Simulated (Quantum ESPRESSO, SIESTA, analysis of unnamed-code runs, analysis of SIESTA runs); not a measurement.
# V_O in Cu2O (Pn-3m): how far do the levels depend on the basis and the k-points? (SIESTA), part 3 of 4

Question: at which Fermi levels does V_O in Cu2O (Pn-3m) change its charge, and how much of the answer depends on the basis and the k-points? The model is a cell of 72 host atoms with 1 O taken out.

SIESTA 5.4.2; SIESTA numerical-orbital DFT, PBEsol, DZP basis, PseudoDojo 0.4.1 potentials converted to PSML; charged supercells in a uniform background, point-charge correction with alignment at far sites.

So far. Step 2 (Band edges): The gap at this level is 0.46 eV.

In doubt: a PseudoDojo file used here is known to give poor structures and forces, which bears on pressures, cells, forces and phonons.

## Step 3: Relaxing each charge state (continued)

Level of this step: SIESTA numerical-orbital DFT, PBEsol, DZP basis, PseudoDojo 0.4.1 potentials converted to PSML; relaxation of all atoms of a defect supercell at fixed charge in a uniform background (SIESTA).

Spin density in the bc plane at fractional x = 0.667, through the centre, with atoms of Cu and O within 0.45 Å of it.

Values in units of 1e-2 e/Å³, 13 rows by 16 columns, each cell a mean:
```
0.2 0.6 0.5 0.3 0.9 0.2 0.0 0.0 0.0 0.1 0.2 0.3 0.5 0.1 0.0 0.0
1.4 1.0 0.0 0.2 1.9 2.0 0.0 0.0 0.4 0.4 0.0 0.1 1.7 1.1 0.0 0.2
0.5 0.1 0.0 0.0 0.2 0.6 0.9 0.1 0.2 0.0 0.0 0.0 0.3 0.5 0.3 0.1
0.0 0.1 0.0 0.0 0.0 0.0 0.9 0.1 0.0 0.0 0.0 0.0 0.1 0.0 0.9 0.3
0.0 0.0 0.0 0.0 0.0 0.0 0.1 0.0 0.0 0.0 0.0 0.1 0.1 0.1 0.0 0.0
0.0 0.0 0.3 0.2 0.0 0.0 0.0 0.0 0.0 0.1 0.1 0.1 0.1 0.1 0.0 0.0
0.0 0.1 0.9 0.4 0.1 0.0 0.0 0.1 0.1 0.2 0.1 0.0 0.1 0.1 0.0 0.0
1.0 1.6 0.2 0.2 1.7 0.5 0.0 0.1 0.3 0.6 0.1 0.3 0.3 0.2 0.0 0.1
2.1 0.3 0.0 0.0 0.5 1.7 0.2 0.0 0.3 0.1 0.0 0.0 0.0 0.1 0.5 0.3
0.0 0.0 0.0 0.0 0.0 0.1 0.8 0.4 0.0 0.1 0.0 0.0 0.0 0.1 1.5 0.5
0.0 0.0 0.0 0.0 0.1 0.0 0.1 0.1 0.0 0.0 0.0 0.0 0.0 0.0 0.3 0.1
0.0 0.0 0.1 0.1 0.1 0.0 0.0 0.0 0.0 0.0 0.0 0.0 0.0 0.0 0.0 0.0
0.0 0.0 0.7 0.3 0.0 0.0 0.0 0.0 0.0 0.0 0.6 0.4 0.0 0.0 0.0 0.0
```
Columns run along b (12.0 Å), rows up along c (8.5 Å). Atoms in or near the plane, at fractional coordinates: Cu at (0.30, 0.37), Cu at (0.03, 0.37), O at (0.17, 0.00), O at (0.43, 0.27), Cu at (0.29, 0.88), Cu at (0.04, 0.88), O at (0.17, 0.49), O at (0.42, 0.75), Cu at (0.77, 0.40), Cu at (0.57, 0.40), O at (0.67, 0.00), O at (0.90, 0.27), Cu at (0.79, 0.87), Cu at (0.54, 0.87) and more.

Electrostatic potential energy in the bc plane at fractional x = 0.667, through the centre, with atoms of Cu and O within 0.45 Å of it. With pseudopotentials it is smooth inside the atoms' cores, unlike the true potential.

Ten even steps from '0' (-122 eV) to '9' (1 eV), each cell a mean:
```
8889845898899999998897558988999999
6348988974369999974589889744799998
3017999960038999840069999500489998
4027999972058999840179999610589998
8779999987788768876789999876887688
9999999999998525899999999999984259
9999999999999646999999999999996469
9999999999999989999999999999999899
9999999999999999999999999999999999
9999999999999999999999999999999999
9999978999999999999999999999999999
9999734899999999999999999999999999
8889734798889999997678998657999999
5368877885368999983027997203899998
1027999971027999972017997103899997
3148999983038988986468998646898898
7679999997678854899899999989974588
9999999999999833799999999999972489
9999999999999966899999999999986799
9999999999999999999999999999999999
9999999999999999999999999999999999
9999999999999999999999999999999999
9999867899999999999998669999999999
9999733799999999999997338999999999
```
Columns run along b (12.0 Å; values clipped at the 3rd and 97th percentile), rows up along c (8.5 Å). Atoms in or near the plane, at fractional coordinates: Cu at (0.30, 0.37), Cu at (0.03, 0.37), O at (0.17, 0.00), O at (0.43, 0.27), Cu at (0.29, 0.88), Cu at (0.04, 0.88), O at (0.17, 0.49), O at (0.42, 0.75), Cu at (0.77, 0.40), Cu at (0.57, 0.40), O at (0.67, 0.00), O at (0.90, 0.27), Cu at (0.79, 0.87), Cu at (0.54, 0.87) and more.

The states that were run, at one point at (¼, ¼, ¼), on 1 MPI rank of Arm Neoverse V1, shared host:

```
charge  moment (μB)    outcome  structures computed  largest displacement of a host atom from its site (Å)  lowest empty less highest filled level (eV)
     0            0  converged                   14                                                   0.37                                         1.02
    +2            0  converged                   15                                                   0.36                                         0.09
    −1            1  converged                   14                                                   0.38                                         0.04
    +1            1  converged                   17                                                   0.37                                         0.05
```

Against the host's sites the lattice moves most at charge −1 (0.38 Å); the smallest move among the states is 0.36 Å.

## Step 4: Corrections and levels

A charged cell interacts with its images and the background. The point-charge term, screened by the static dielectric constant, takes that out, and the potential far from the defect is aligned with the host's. Chemical potentials: Cu (fcc) and O (O2 molecule), run alike.

By state, in eV; the first energy still holds the atoms taken out or put in:

```
charge  moment (μB)  energy over the host, electrons at the valence top  point-charge term  potential shift at far sites  its spread  correction
    −1            1                                             448.256              0.171                         0.185       0.110      -0.014
     0            0                                             447.454              0.000                             -           -       0.000
    +1            1                                             447.672              0.171                         0.040       0.105       0.211
    +2            0                                             447.968              0.684                        -0.031       0.121       0.622
```

Potentials at atomic sites for charge −1, some of the atoms; distances and the model charge refer to the site on which the defect was built:

```
atom  distance from that site (Å)  potential less the host's (eV)  point-charge model (eV)
Cu48                        1.467                           0.166                    0.479
 O70                        3.414                           0.673                    0.044
Cu41                        3.469                          -0.025                    0.055
 O71                        3.669                           0.060                    0.010
 O68                        4.290                           0.163                   -0.011
 Cu2                        4.534                           0.112                   -0.035
Cu44                        5.493                           0.028                   -0.062
Cu40                        5.548                           0.031                   -0.043
Cu23                        6.256                           0.081                   -0.082
Cu29                        6.266                           0.098                   -0.092
 O15                        7.345                           0.105                   -0.093
```

Over the charge states the far sites scatter by a standard deviation of up to 0.12 eV about the model, a measure of how poorly the alignment is known.

Limit set by the element alone; other compounds of these elements are not counted. Chemical potentials from the elements' reference states: Cu 0.00 eV, O -1.04 eV. Formation energies (Cu-rich), with the Fermi level at the valence top and at the conduction bottom (gap 0.46 eV):

```
charge  at valence top (eV)  at conduction bottom (eV)  correction included (eV)
    +2                 1.70                       2.63                      0.62
    +1                 1.00                       1.46                      0.21
     0                 0.57                       0.57                      0.00
    −1                 1.36                       0.90                     -0.01
```

Fermi level (eV), lowest formation energy (eV) and a bar from the least value:
```
     0.00       0.57 
     0.04       0.57 
     0.08       0.57 
     0.13       0.57 
     0.17       0.57 
     0.21       0.57 
     0.25       0.57 
     0.29       0.57 
     0.34       0.57 
     0.38       0.57 
     0.42       0.57 
     0.46       0.57
```

Limit set by the element alone; other compounds of these elements are not counted. Chemical potentials from the elements' reference states: O 0.00 eV, Cu -0.52 eV. Formation energies (O-rich), with the Fermi level at the valence top and at the conduction bottom (gap 0.46 eV):

```
charge  at valence top (eV)  at conduction bottom (eV)  correction included (eV)
    +2                 2.74                       3.66                      0.62
    +1                 2.03                       2.49                      0.21
     0                 1.60                       1.60                      0.00
    −1                 2.39                       1.93                     -0.01
```

Fermi level (eV), lowest formation energy (eV) and a bar from the least value:
```
     0.00       1.60 
     0.04       1.60 
     0.08       1.60 
     0.13       1.60 
     0.17       1.60 
     0.21       1.60 
     0.25       1.60 
     0.29       1.60 
     0.34       1.60 
     0.38       1.60 
     0.42       1.60 
     0.46       1.60
```

So at this level: (+2/+1) at -0.71 eV (-0.30 without the correction), (+1/0) at -0.43 eV (-0.22 without the correction) and (0/−1) at 0.79 eV (0.80 without the correction), in a gap of 0.46 eV. (+2/+1), (+1/0) and (0/−1) lie outside the gap, so the charge beyond is not the lowest at any Fermi level in the gap, within the error of the correction. At charge −1, 32 % of the majority spin lies within 4 Å of the centre, against 33 % for an even spread, which points to a carrier spread as in a band; the levels next to it are then no levels of a bound state. At charge +1, 27 % of the majority spin lies within 4 Å of the centre, against 33 % for an even spread, which points to a carrier spread as in a band; the levels next to it are then no levels of a bound state.

## Step 5: SIESTA, PBEsol, DZP, energy shift 0.005 Ry, with orbitals at the vacancy, 2×2×2

The k-points change from one point at (¼, ¼, ¼) to 2×2×2 shifted by half a step on the same structures. A defect state disperses through its periodic images, and a carrier in a host band fills it differently at other k-points; both move the energies of the states that hold these electrons.

Contents of defect.fdf:

```
SystemName                      Cu48O23
SystemLabel                     defect
NumberOfSpecies                 3
NumberOfAtoms                   72
%block ChemicalSpeciesLabel
  1   29 Cu
  2    8 O
  3   -8 O_ghost
%endblock ChemicalSpeciesLabel
LatticeConstant                 1.0 Ang
%block LatticeVectors
     8.487276000     4.243638000     0.000000000
    -8.487276000     8.487276000     0.000000000
     0.000000000     0.000000000     8.487276000
%endblock LatticeVectors
AtomicCoordinatesFormat         Fractional
%block AtomicCoordinatesAndAtomicSpecies
     0.163051372     0.038760611     0.122800767  1
     0.503992486     0.382702687     0.131776085  1
     0.834180955     0.209486059     0.125839669  1
[... 15 atom lines left out ...]
     0.167628577     0.040446900     0.628539475  1
[... 26 atom lines left out ...]
    -0.006506131     0.871232851     0.377984526  1
[... 2 atom lines left out ...]
    -0.007034373     0.502189906     0.000221979  2
[... 5 atom lines left out ...]
     0.176983444     0.546617116     0.624810717  1
[... 2 atom lines left out ...]
     0.154035288     0.787170819     0.625918257  1
[... 1 atom line left out ...]
     0.831600308     0.955649767     0.622981272  1
[... 11 atom lines left out ...]
     0.666666667     0.666666667     0.500000000  3
%endblock AtomicCoordinatesAndAtomicSpecies
%block kgrid.MonkhorstPack
    2   0   0  0.50
    0   2   0  0.50
    0   0   2  0.50
%endblock kgrid.MonkhorstPack
XC.Functional                   GGA
XC.Authors                      PBEsol
PAO.BasisSize                   DZP
PAO.EnergyShift                 0.005 Ry
Mesh.Cutoff                     300 Ry
NetCharge                       2.0
OccupationFunction              FD
ElectronicTemperature           0.01 eV
MaxSCFIterations                150
SCF.MustConverge                true
SCF.Mixer.Method                Pulay
SCF.Mixer.Weight                0.2
SCF.Mixer.History               10
SCF.DM.Tolerance                1.0e-4
SCF.H.Tolerance                 1.0e-3 eV
WriteForces                     true
Charge.Mulliken                 end
SaveRho                         true
SaveElectrostaticPotential      true
Charge.Hirshfeld                end
Charge.Voronoi                  end
```

On the command line:

```bash
> OMP_NUM_THREADS=1 siesta defect.fdf > defect.out
```

The program printed:

```text
Version         : 5.4.2

                           ***********************
                           *  WELCOME TO SIESTA  *
                           ***********************

[...]
reinit: Reading from file defect.fdf

reinit: -----------------------------------------------------------------------
reinit: System Name: Cu48O23
reinit: -----------------------------------------------------------------------
reinit: System Label: defect
reinit: -----------------------------------------------------------------------

initatom: Reading input for the pseudopotentials and atomic orbitals ----------
Species number:   1 Atomic number:   29 Label: Cu
Species number:   2 Atomic number:    8 Label: O
Species number:   3 Atomic number:   -8 Label: O_ghost (floating PAOs)

[... pseudopotential checks and orbital generation ...]

prinput: Basis input

PAO.BasisType split

%block ChemicalSpeciesLabel
    1   29 Cu                      # Species index, atomic number, species label
    2    8 O                       # Species index, atomic number, species label
    3   -8 O_ghost                 # Species index, atomic number, species label
%endblock ChemicalSpeciesLabel

%block PAO.Basis                 # Define Basis set
# WARNING: This information might be incomplete!
Cu                    5                    # Species label, number of l-shells
 n=3   0   1                         # n, l, Nzeta
   2.281
   1.000
 n=4   0   2                         # n, l, Nzeta
   6.817      4.710
   1.000      1.000
 n=3   1   1                         # n, l, Nzeta
   2.547
   1.000
 n=4   1   1                         # n, l, Nzeta
   6.817
   1.000
 n=3   2   2                         # n, l, Nzeta
   4.548      2.614
[...]
(Free)E + p*V (eV/cell)  -257722.7989
Target enthalpy (eV/cell)  -257698.9591
[...]
siesta: Final energy (eV):
siesta:  Band Struct. =  -36611.998322
siesta:       Kinetic =  120458.033756
siesta:       Hartree =   90559.463409
siesta:         Exch. =  -30855.698498
siesta:         Corr. =   -1832.455645
siesta:   Exch.-corr. =  -32688.154143
siesta:  Ion-electron = -304044.691546
siesta:       Ion-ion = -131983.610061
siesta:         Total = -257698.958585
siesta:         Fermi =      -3.174022
[...]
siesta: Atomic forces (eV/Ang):
siesta:      1   -0.002698   -0.006139   -0.005178
siesta:      2   -0.014690    0.008434    0.019775
siesta:      3    0.016271    0.008028    0.004916
[...]
siesta:     71   -0.023825    0.005616    0.010230
siesta:     72   -0.000997   -0.000091    0.001831
siesta: ----------------------------------------
siesta:    Tot   -0.008381   -0.002195    0.016262
[...]
siesta: Stress tensor (static) (eV/Ang**3):
siesta:     0.026025   -0.000132   -0.000100
siesta:    -0.000132    0.026889    0.000235
siesta:    -0.000100    0.000235    0.025074
[...]
siesta: Cell volume =        917.056799 Ang**3
[...]
siesta: Pressure (static):
siesta:                Solid            Molecule  Units
siesta:          -0.00028313         -0.00028152  Ry/Bohr**3
siesta:          -0.02599597         -0.02584843  eV/Ang**3
siesta:         -41.65013578        -41.41375048  kBar
[...]
mulliken: Qtot =     1048.000

Mulliken Atomic Populations:
Atom #   charge [q] valence [e]  Species
     1     0.471510   18.528490  Cu
     2     0.449491   18.550509  Cu
     3     0.494423   18.505577  Cu
[...]
13    -0.833219    6.833219  O
    14    -0.833233    6.833233  O
    15    -0.860487    6.860487  O
[...]
65     0.459938   18.540062  Cu
    66     0.483733   18.516267  Cu
[...]
70    -0.785573    6.785573  O
    71    -0.854790    6.854790  O
    72     5.336665    0.663335  O_ghost
 Total     8.000000

[...]
Job completed
```

On the kept structures the largest force at this level is 0.07 eV/Å, so they are close to rest here too.

At charge −1 and +1 filled and empty levels, counted over both spins and all k-points, touch or overlap: the last carrier shares a level or a band, or the held moment keeps an electron of one spin above an empty level of the other.

By state, in eV; the first energy still holds the atoms taken out or put in:

```
charge  moment (μB)  energy over the host, electrons at the valence top  point-charge term  potential shift at far sites  its spread  correction
    −1            1                                             448.200              0.171                         0.184       0.107      -0.013
     0            0                                             447.428              0.000                             -           -       0.000
    +1            1                                             447.625              0.171                         0.041       0.102       0.212
    +2            0                                             447.883              0.684                        -0.031       0.116       0.623
```

Against the first level the gap goes from 0.46 to 0.46 eV, and the level that moves most, (+2/+1), from -0.71 to -0.67 eV. Both gaps come from the dense mesh of the unit cell, so this step does not test the gap. At charge −1, 31 % of the majority spin lies within 4 Å of the centre, against 33 % for an even spread, which points to a carrier spread as in a band; the levels next to it are then no levels of a bound state. At charge +1, 28 % of the majority spin lies within 4 Å of the centre, against 33 % for an even spread, which points to a carrier spread as in a band; the levels next to it are then no levels of a bound state.

(Continued in part 4 of 4.)

[Logs are printed without paths, hosts, clocks, repeated set-up lines and the standing remarks that a program may print on its own settings, such as how far it seeks lower states.]

[Hosts, paths, dates, database ids (printed as entryN), source tags and the programs' standing remarks are cut or masked in the printed files.]

[For some hosts the program warned that the k-mesh of the response run may be too coarse for force constants and the static dielectric constant; such warnings are not shown here.]

[Charge tables in the logs are Mulliken or Hirshfeld populations, whose sizes and signs can differ; where basis functions stand at a vacancy, SIESTA counts their charge against the missing atom's valence.]

[In relaxation paths of CP2K, step 0 can be the structure after the first move, since the trajectory file begins there, and the last row can be the final structure solved once more.]

[This study's Quantum ESPRESSO runs used version 7.5.]
